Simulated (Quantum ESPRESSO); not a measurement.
# Li (Im-3m): phonons against volume, part 2 of 6

Which modes of Li drive its thermal expansion?

Quantum ESPRESSO 7.5; DFT PBE, scalar-relativistic, plane waves, GBRV ultrasoft pseudopotentials.

So far. Step 2 (A first coarse run): The start is under -0.77 GPa at this level and looks like a metal on this mesh.

### 3. Relaxation

Phonons are second derivatives about a minimum, so cell and atoms are relaxed first, inside the symmetry of the start.

Input file relax.in:

```
 &control
    calculation='vc-relax',
    prefix='x',
    outdir='./tmp',
    pseudo_dir='./pseudo',
    tprnfor=.true.,
    tstress=.true.,
    forc_conv_thr=2.0d-05,
    etot_conv_thr=1.0d-07,
    nstep=40,
 /
 &system
    ibrav=0,
    nat=1,
    ntyp=1,
    ecutwfc=45.0,
    ecutrho=270.0,
    occupations='smearing',
    smearing='mv',
    degauss=0.02,
 /
 &electrons
    conv_thr=1.0d-11,
    mixing_beta=0.7,
    electron_maxstep=100,
 /
 &ions
 /
 &cell
    press_conv_thr=0.1,
 /
ATOMIC_SPECIES
 Li      6.9400  Li.upf
CELL_PARAMETERS angstrom
    -1.754650000    1.754650000    1.754650000
     1.754650000   -1.754650000    1.754650000
     1.754650000    1.754650000   -1.754650000
ATOMIC_POSITIONS crystal
 Li     0.000000000   0.000000000   0.000000000
K_POINTS automatic
 14 14 14 0 0 0
```

Launch:

```sh
OMP_NUM_THREADS=1 mpirun -n 8 pw.x -nk 8 -in relax.in > relax.out
```

Log:

```text
[banner, memory and clock lines left out]
Program PWSCF v.7.5

     Message from routine setup:
     using ibrav=0 with symmetry is DISCOURAGED, use correct ibrav instead

     G-vector sticks info

     bravais-lattice index     =            0
     lattice parameter (alat)  =       5.7431  a.u.
     unit-cell volume          =     145.8237 (a.u.)^3
     number of atoms/cell      =            1
     number of atomic types    =            1
     number of electrons       =         3.00
     number of Kohn-Sham states=            6
     kinetic-energy cutoff     =      45.0000  Ry
     charge density cutoff     =     270.0000  Ry
     scf convergence threshold =      1.0E-11
     mixing beta               =       0.7000
     number of iterations used =            8  plain     mixing
     energy convergence thresh.=      1.0E-07
     force convergence thresh. =      2.0E-05
     press convergence thresh. =      1.0E-01
     Exchange-correlation=  SLA  PW   PBX  PBC
                           (   1   4   3   4   0   0   0)
     nstep                     =           40

     celldm(1)=   5.743148  celldm(2)=   0.000000  celldm(3)=   0.000000
     celldm(4)=   0.000000  celldm(5)=   0.000000  celldm(6)=   0.000000

     crystal axes: (cart. coord. in units of alat)
               a(1) = (  -0.577350   0.577350   0.577350 )
               a(2) = (   0.577350  -0.577350   0.577350 )
               a(3) = (   0.577350   0.577350  -0.577350 )

     reciprocal axes: (cart. coord. in units 2 pi/alat)
               b(1) = ( -0.000000  0.866025  0.866025 )
               b(2) = (  0.866025 -0.000000  0.866025 )
               b(3) = (  0.866025  0.866025  0.000000 )

     PseudoPot. # 1 for Li read from file:
     ./pseudo/Li.upf
     Pseudo is Ultrasoft, Zval =  3.0
     Using radial grid of  751 points,  5 beta functions with:
                l(1) =   0
                l(2) =   0
                l(3) =   0
                l(4) =   1
                l(5) =   1
     Q(r) pseudized with 10 coefficients,  rinner =    1.150   1.150   1.150

     atomic species   valence    mass     pseudopotential
     Li                3.00     6.94000     Li( 1.00)

     48 Sym. Ops., with inversion, found

   Cartesian axes

     site n.     atom                  positions (alat units)
         1        Li     tau(   1) = (   0.0000000   0.0000000   0.0000000  )

     number of k points=   104  Marzari-Vanderbilt smearing, width (Ry)=  0.0200

     Number of k-points >= 100: set verbosity='high' to print them.

     Dense  grid:    10889 G-vectors     FFT dimensions: (  32,  32,  32)

     Smooth grid:     5979 G-vectors     FFT dimensions: (  25,  25,  25)

     Initial potential from superposition of free atoms

     starting charge       2.5493, renormalised to       3.0000
     Starting wfcs are    5 randomized atomic wfcs +    1 random wfcs

     per-process dynamical memory:    11.9 Mb

     Self-consistent Calculation

     iteration #  1     ecut=    45.00 Ry     beta= 0.70
     Davidson diagonalization with overlap
     ethr =  1.00E-02,  avg # of iterations =  6.6

     total energy              =     -14.46792305 Ry
     estimated scf accuracy    <       0.16328555 Ry

     iteration #  2     ecut=    45.00 Ry     beta= 0.70
     Davidson diagonalization with overlap
     ethr =  5.44E-03,  avg # of iterations =  1.0

     total energy              =     -14.47002373 Ry
     estimated scf accuracy    <       0.00787588 Ry

     iteration #  3     ecut=    45.00 Ry     beta= 0.70
     Davidson diagonalization with overlap
     ethr =  2.63E-04,  avg # of iterations =  2.5

     total energy              =     -14.47165178 Ry
     estimated scf accuracy    <       0.00002409 Ry

     iteration #  4     ecut=    45.00 Ry     beta= 0.70
     Davidson diagonalization with overlap
     c_bands:  1 eigenvalues not converged
     c_bands:  1 eigenvalues not converged
     ethr =  8.03E-07,  avg # of iterations =  9.0

     total energy              =     -14.47173901 Ry
     estimated scf accuracy    <       0.00000495 Ry

     iteration #  5     ecut=    45.00 Ry     beta= 0.70
     Davidson diagonalization with overlap
     ethr =  1.65E-07,  avg # of iterations =  1.9

     total energy              =     -14.47173897 Ry
     estimated scf accuracy    <       0.00000113 Ry

     iteration #  6     ecut=    45.00 Ry     beta= 0.70
     Davidson diagonalization with overlap
     ethr =  3.78E-08,  avg # of iterations =  1.0

     total energy              =     -14.47173905 Ry
     estimated scf accuracy    <          6.0E-10 Ry

     iteration #  7     ecut=    45.00 Ry     beta= 0.70
     Davidson diagonalization with overlap
     ethr =  2.00E-11,  avg # of iterations =  4.0

     total energy              =     -14.47173906 Ry
     estimated scf accuracy    <          3.5E-09 Ry

     iteration #  8     ecut=    45.00 Ry     beta= 0.70
     Davidson diagonalization with overlap
     ethr =  2.00E-11,  avg # of iterations =  2.1

     total energy              =     -14.47173906 Ry
     estimated scf accuracy    <          4.1E-11 Ry

     iteration #  9     ecut=    45.00 Ry     beta= 0.70
     Davidson diagonalization with overlap
     ethr =  1.35E-12,  avg # of iterations =  2.6

     total energy              =     -14.47173906 Ry
     estimated scf accuracy    <          4.6E-11 Ry

     iteration # 10     ecut=    45.00 Ry     beta= 0.70
     Davidson diagonalization with overlap
     ethr =  1.35E-12,  avg # of iterations =  1.4

     End of self-consistent calculation

     Number of k-points >= 100: set verbosity='high' to print the bands.

     the Fermi energy is     0.7368 ev

!    total energy              =     -14.47173906 Ry
     estimated scf accuracy    <          6.1E-13 Ry
     smearing contrib. (-TS)   =      -0.00013171 Ry
     internal energy E=F+TS    =     -14.47160734 Ry

     The total energy is F=E-TS. E is the sum of the following terms:
     one-electron contribution =      -9.87242477 Ry
     hartree contribution      =       3.70791690 Ry
     xc contribution           =      -3.36816730 Ry
     ewald contribution        =      -4.93893217 Ry

     convergence has been achieved in  10 iterations

     Forces acting on atoms (cartesian axes, Ry/au):

     atom    1 type  1   force =     0.00000000    0.00000000    0.00000000

     Total force =     0.000000     Total SCF correction =     0.000000

     Computing stress (Cartesian axis) and pressure

          total   stress  (Ry/bohr**3)                   (kbar)     P=       -7.95
[...]
Computing stress (Cartesian axis) and pressure

          total   stress  (Ry/bohr**3)                   (kbar)     P=       -0.00
  -0.00000001  -0.00000000  -0.00000000           -0.00       -0.00       -0.00
  -0.00000000  -0.00000001  -0.00000000           -0.00       -0.00       -0.00
  -0.00000000  -0.00000000  -0.00000001           -0.00       -0.00       -0.00

     Energy error            =      7.7E-09 Ry
     Gradient error          =      0.0E+00 Ry/Bohr
     Cell gradient error     =      8.2E-04 kbar

     bfgs converged in   8 scf cycles and   7 bfgs steps
     (criteria: energy <  1.0E-07 Ry, force <  2.0E-05 Ry/Bohr, cell <  1.0E-01 kbar)

     End of BFGS Geometry Optimization

     Final enthalpy           =     -14.4719931994 Ry

     File ./tmp/x.bfgs deleted, as requested
Begin final coordinates
     new unit-cell volume =    136.84641 a.u.^3 (    20.27855 Ang^3 )
     density =      0.56829 g/cm^3

CELL_PARAMETERS (angstrom)
  -1.717877799   1.717877799   1.717877799
   1.717877799  -1.717877799   1.717877799
   1.717877799   1.717877799  -1.717877799

ATOMIC_POSITIONS (crystal)
Li               0.0000000000        0.0000000000        0.0000000000
End final coordinates

     Writing config-only to output data dir ./tmp/x.save/ :
     XML data file

     Final scf calculation at the relaxed structure.
     The G-vectors are recalculated for the final unit cell
     Results may differ from those at the preceding step.

     G-vector sticks info

     bravais-lattice index     =            0
     lattice parameter (alat)  =       5.7431  a.u.
     unit-cell volume          =     136.8464 (a.u.)^3
     number of atoms/cell      =            1
     number of atomic types    =            1
     number of electrons       =         3.00
     number of Kohn-Sham states=            6
     kinetic-energy cutoff     =      45.0000  Ry
     charge density cutoff     =     270.0000  Ry
     scf convergence threshold =      1.0E-13
     mixing beta               =       0.7000
     number of iterations used =            8  plain     mixing
     press convergence thresh. =      1.0E-01
     Exchange-correlation=  SLA  PW   PBX  PBC
                           (   1   4   3   4   0   0   0)

     celldm(1)=   5.743148  celldm(2)=   0.000000  celldm(3)=   0.000000
     celldm(4)=   0.000000  celldm(5)=   0.000000  celldm(6)=   0.000000

     crystal axes: (cart. coord. in units of alat)
               a(1) = (  -0.565251   0.565251   0.565251 )
               a(2) = (   0.565251  -0.565251   0.565251 )
               a(3) = (   0.565251   0.565251  -0.565251 )

     reciprocal axes: (cart. coord. in units 2 pi/alat)
               b(1) = (  0.000000  0.884563  0.884563 )
               b(2) = (  0.884563  0.000000  0.884563 )
               b(3) = (  0.884563  0.884563  0.000000 )

     PseudoPot. # 1 for Li read from file:
     ./pseudo/Li.upf
     Pseudo is Ultrasoft, Zval =  3.0
     Using radial grid of  751 points,  5 beta functions with:
                l(1) =   0
                l(2) =   0
                l(3) =   0
                l(4) =   1
                l(5) =   1
     Q(r) pseudized with 10 coefficients,  rinner =    1.150   1.150   1.150

     atomic species   valence    mass     pseudopotential
     Li                3.00     6.94000     Li( 1.00)

     48 Sym. Ops., with inversion, found

   Cartesian axes

     site n.     atom                  positions (alat units)
         1        Li     tau(   1) = (   0.0000000   0.0000000   0.0000000  )

     number of k points=   104  Marzari-Vanderbilt smearing, width (Ry)=  0.0200

     Number of k-points >= 100: set verbosity='high' to print them.

     Dense  grid:    10185 G-vectors     FFT dimensions: (  30,  30,  30)

     Smooth grid:     5481 G-vectors     FFT dimensions: (  25,  25,  25)

     Initial potential from superposition of free atoms

     starting charge       2.5493, renormalised to       3.0000
     Starting wfcs are    5 randomized atomic wfcs +    1 random wfcs

     per-process dynamical memory:    11.7 Mb

     Self-consistent Calculation

[...]
c_bands:  1 eigenvalues not converged
     c_bands:  4 eigenvalues not converged
     c_bands:  1 eigenvalues not converged
     c_bands:  1 eigenvalues not converged
     c_bands:  1 eigenvalues not converged
     c_bands:  3 eigenvalues not converged
     c_bands:  3 eigenvalues not converged
     c_bands:  1 eigenvalues not converged
[...]
c_bands:  1 eigenvalues not converged
     c_bands:  1 eigenvalues not converged
[...]
total energy              =     -14.47199049 Ry
[...]
iteration #  7     ecut=    45.00 Ry     beta= 0.70
     Davidson diagonalization with overlap
     ethr =  2.28E-10,  avg # of iterations =  2.7

     total energy              =     -14.47199049 Ry
     estimated scf accuracy    <          1.2E-09 Ry

     iteration #  8     ecut=    45.00 Ry     beta= 0.70
     Davidson diagonalization with overlap
     ethr =  3.84E-11,  avg # of iterations =  1.5

     total energy              =     -14.47199049 Ry
     estimated scf accuracy    <          2.0E-10 Ry

     iteration #  9     ecut=    45.00 Ry     beta= 0.70
     Davidson diagonalization with overlap
     ethr =  6.73E-12,  avg # of iterations =  1.5

     total energy              =     -14.47199049 Ry
     estimated scf accuracy    <          7.3E-13 Ry

     iteration # 10     ecut=    45.00 Ry     beta= 0.70
     Davidson diagonalization with overlap
     ethr =  1.00E-13,  avg # of iterations =  3.0

     total energy              =     -14.47199049 Ry
     estimated scf accuracy    <          1.2E-12 Ry

     iteration # 11     ecut=    45.00 Ry     beta= 0.70
     Davidson diagonalization with overlap
     ethr =  1.00E-13,  avg # of iterations =  1.0

     total energy              =     -14.47199049 Ry
     estimated scf accuracy    <          1.0E-12 Ry

     iteration # 12     ecut=    45.00 Ry     beta= 0.70
     Davidson diagonalization with overlap
     ethr =  1.00E-13,  avg # of iterations =  1.0

     total energy              =     -14.47199049 Ry
     estimated scf accuracy    <          2.3E-13 Ry

     iteration # 13     ecut=    45.00 Ry     beta= 0.70
     Davidson diagonalization with overlap
     ethr =  1.00E-13,  avg # of iterations =  1.0

     total energy              =     -14.47199049 Ry
     estimated scf accuracy    <          1.4E-13 Ry

     iteration # 14     ecut=    45.00 Ry     beta= 0.70
     Davidson diagonalization with overlap
     ethr =  1.00E-13,  avg # of iterations =  1.0

     End of self-consistent calculation

     Number of k-points >= 100: set verbosity='high' to print the bands.

     the Fermi energy is     0.9301 ev

!    total energy              =     -14.47199049 Ry
     estimated scf accuracy    <          9.4E-14 Ry
     smearing contrib. (-TS)   =      -0.00013664 Ry
     internal energy E=F+TS    =     -14.47185385 Ry

     The total energy is F=E-TS. E is the sum of the following terms:
     one-electron contribution =      -9.71183187 Ry
     hartree contribution      =       3.66172270 Ry
     xc contribution           =      -3.37709172 Ry
     ewald contribution        =      -5.04465296 Ry

     convergence has been achieved in  14 iterations

     Forces acting on atoms (cartesian axes, Ry/au):

     atom    1 type  1   force =     0.00000000    0.00000000    0.00000000

     Total force =     0.000000     Total SCF correction =     0.000000

     Computing stress (Cartesian axis) and pressure

          total   stress  (Ry/bohr**3)                   (kbar)     P=        0.00
   0.00000001   0.00000000  -0.00000000            0.00        0.00       -0.00
   0.00000000   0.00000001   0.00000000            0.00        0.00        0.00
  -0.00000000   0.00000000   0.00000001           -0.00        0.00        0.00

     XML data file, charge density, pseudopotentials, collected wavefunctions
```

Wall time 6.9 s (8 MPI ranks of Arm Neoverse V2, shared host); 51 s of CPU time.

Relaxation path:

| step | energy less that of the first step (eV) | largest force (eV/Å) | volume (Å³) |
| --- | --- | --- | --- |
| 1 | 0.0000 | 0.0000 | 21.61 |
| 2 | -0.0004 | 0.0000 | 21.52 |
| 3 | -0.0010 | 0.0000 | 21.39 |
| 4 | -0.0018 | 0.0000 | 21.20 |
| 5 | -0.0027 | 0.0000 | 20.91 |
| 6 | -0.0034 | 0.0000 | 20.47 |
| 7 | -0.0035 | 0.0000 | 20.27 |
| 8 | -0.0035 | 0.0000 | 20.28 |
| 9 | -0.0034 | 0.0000 | 20.28 |

| conventional cell, symmetrised | before | after | change |
| --- | --- | --- | --- |
| a (Å) | 3.509 | 3.436 | -2.1 % |
| b (Å) | 3.509 | 3.436 | -2.1 % |
| c (Å) | 3.509 | 3.436 | -2.1 % |
| volume (Å³/atom) | 21.61 | 20.28 | -6.2 % |

The relaxed structure:

```xyz
1
Lattice="-1.7179 1.7179 1.7179 1.7179 -1.7179 1.7179 1.7179 1.7179 -1.7179" Properties=species:S:1:pos:R:3 pbc="T T T"
Li    0.0000    0.0000    0.0000
```

Numbers from this step:

- volume per atom: 20.28 Å³
- pressure: 0 GPa

After the last step pw.x solved the final cell once more on a basis chosen for it, which moves the energy without moving the atoms.

[end of part 2 of 6]

[Logs are printed without paths, hosts, clocks, repeated set-up lines and the standing remarks that a program may print on its own settings, such as how far it seeks lower states.]

[Hosts, paths, dates, database ids (printed as entryN), source tags and the programs' standing remarks are cut or masked in the printed files.]

[A step with changed settings may run another functional than the one named; its input shows which.]

[Pressures of single members of a volume series are the stress at the run's cutoff; with an incomplete basis they can lie off −dE/dV of the same runs, and they are not shown converged.]
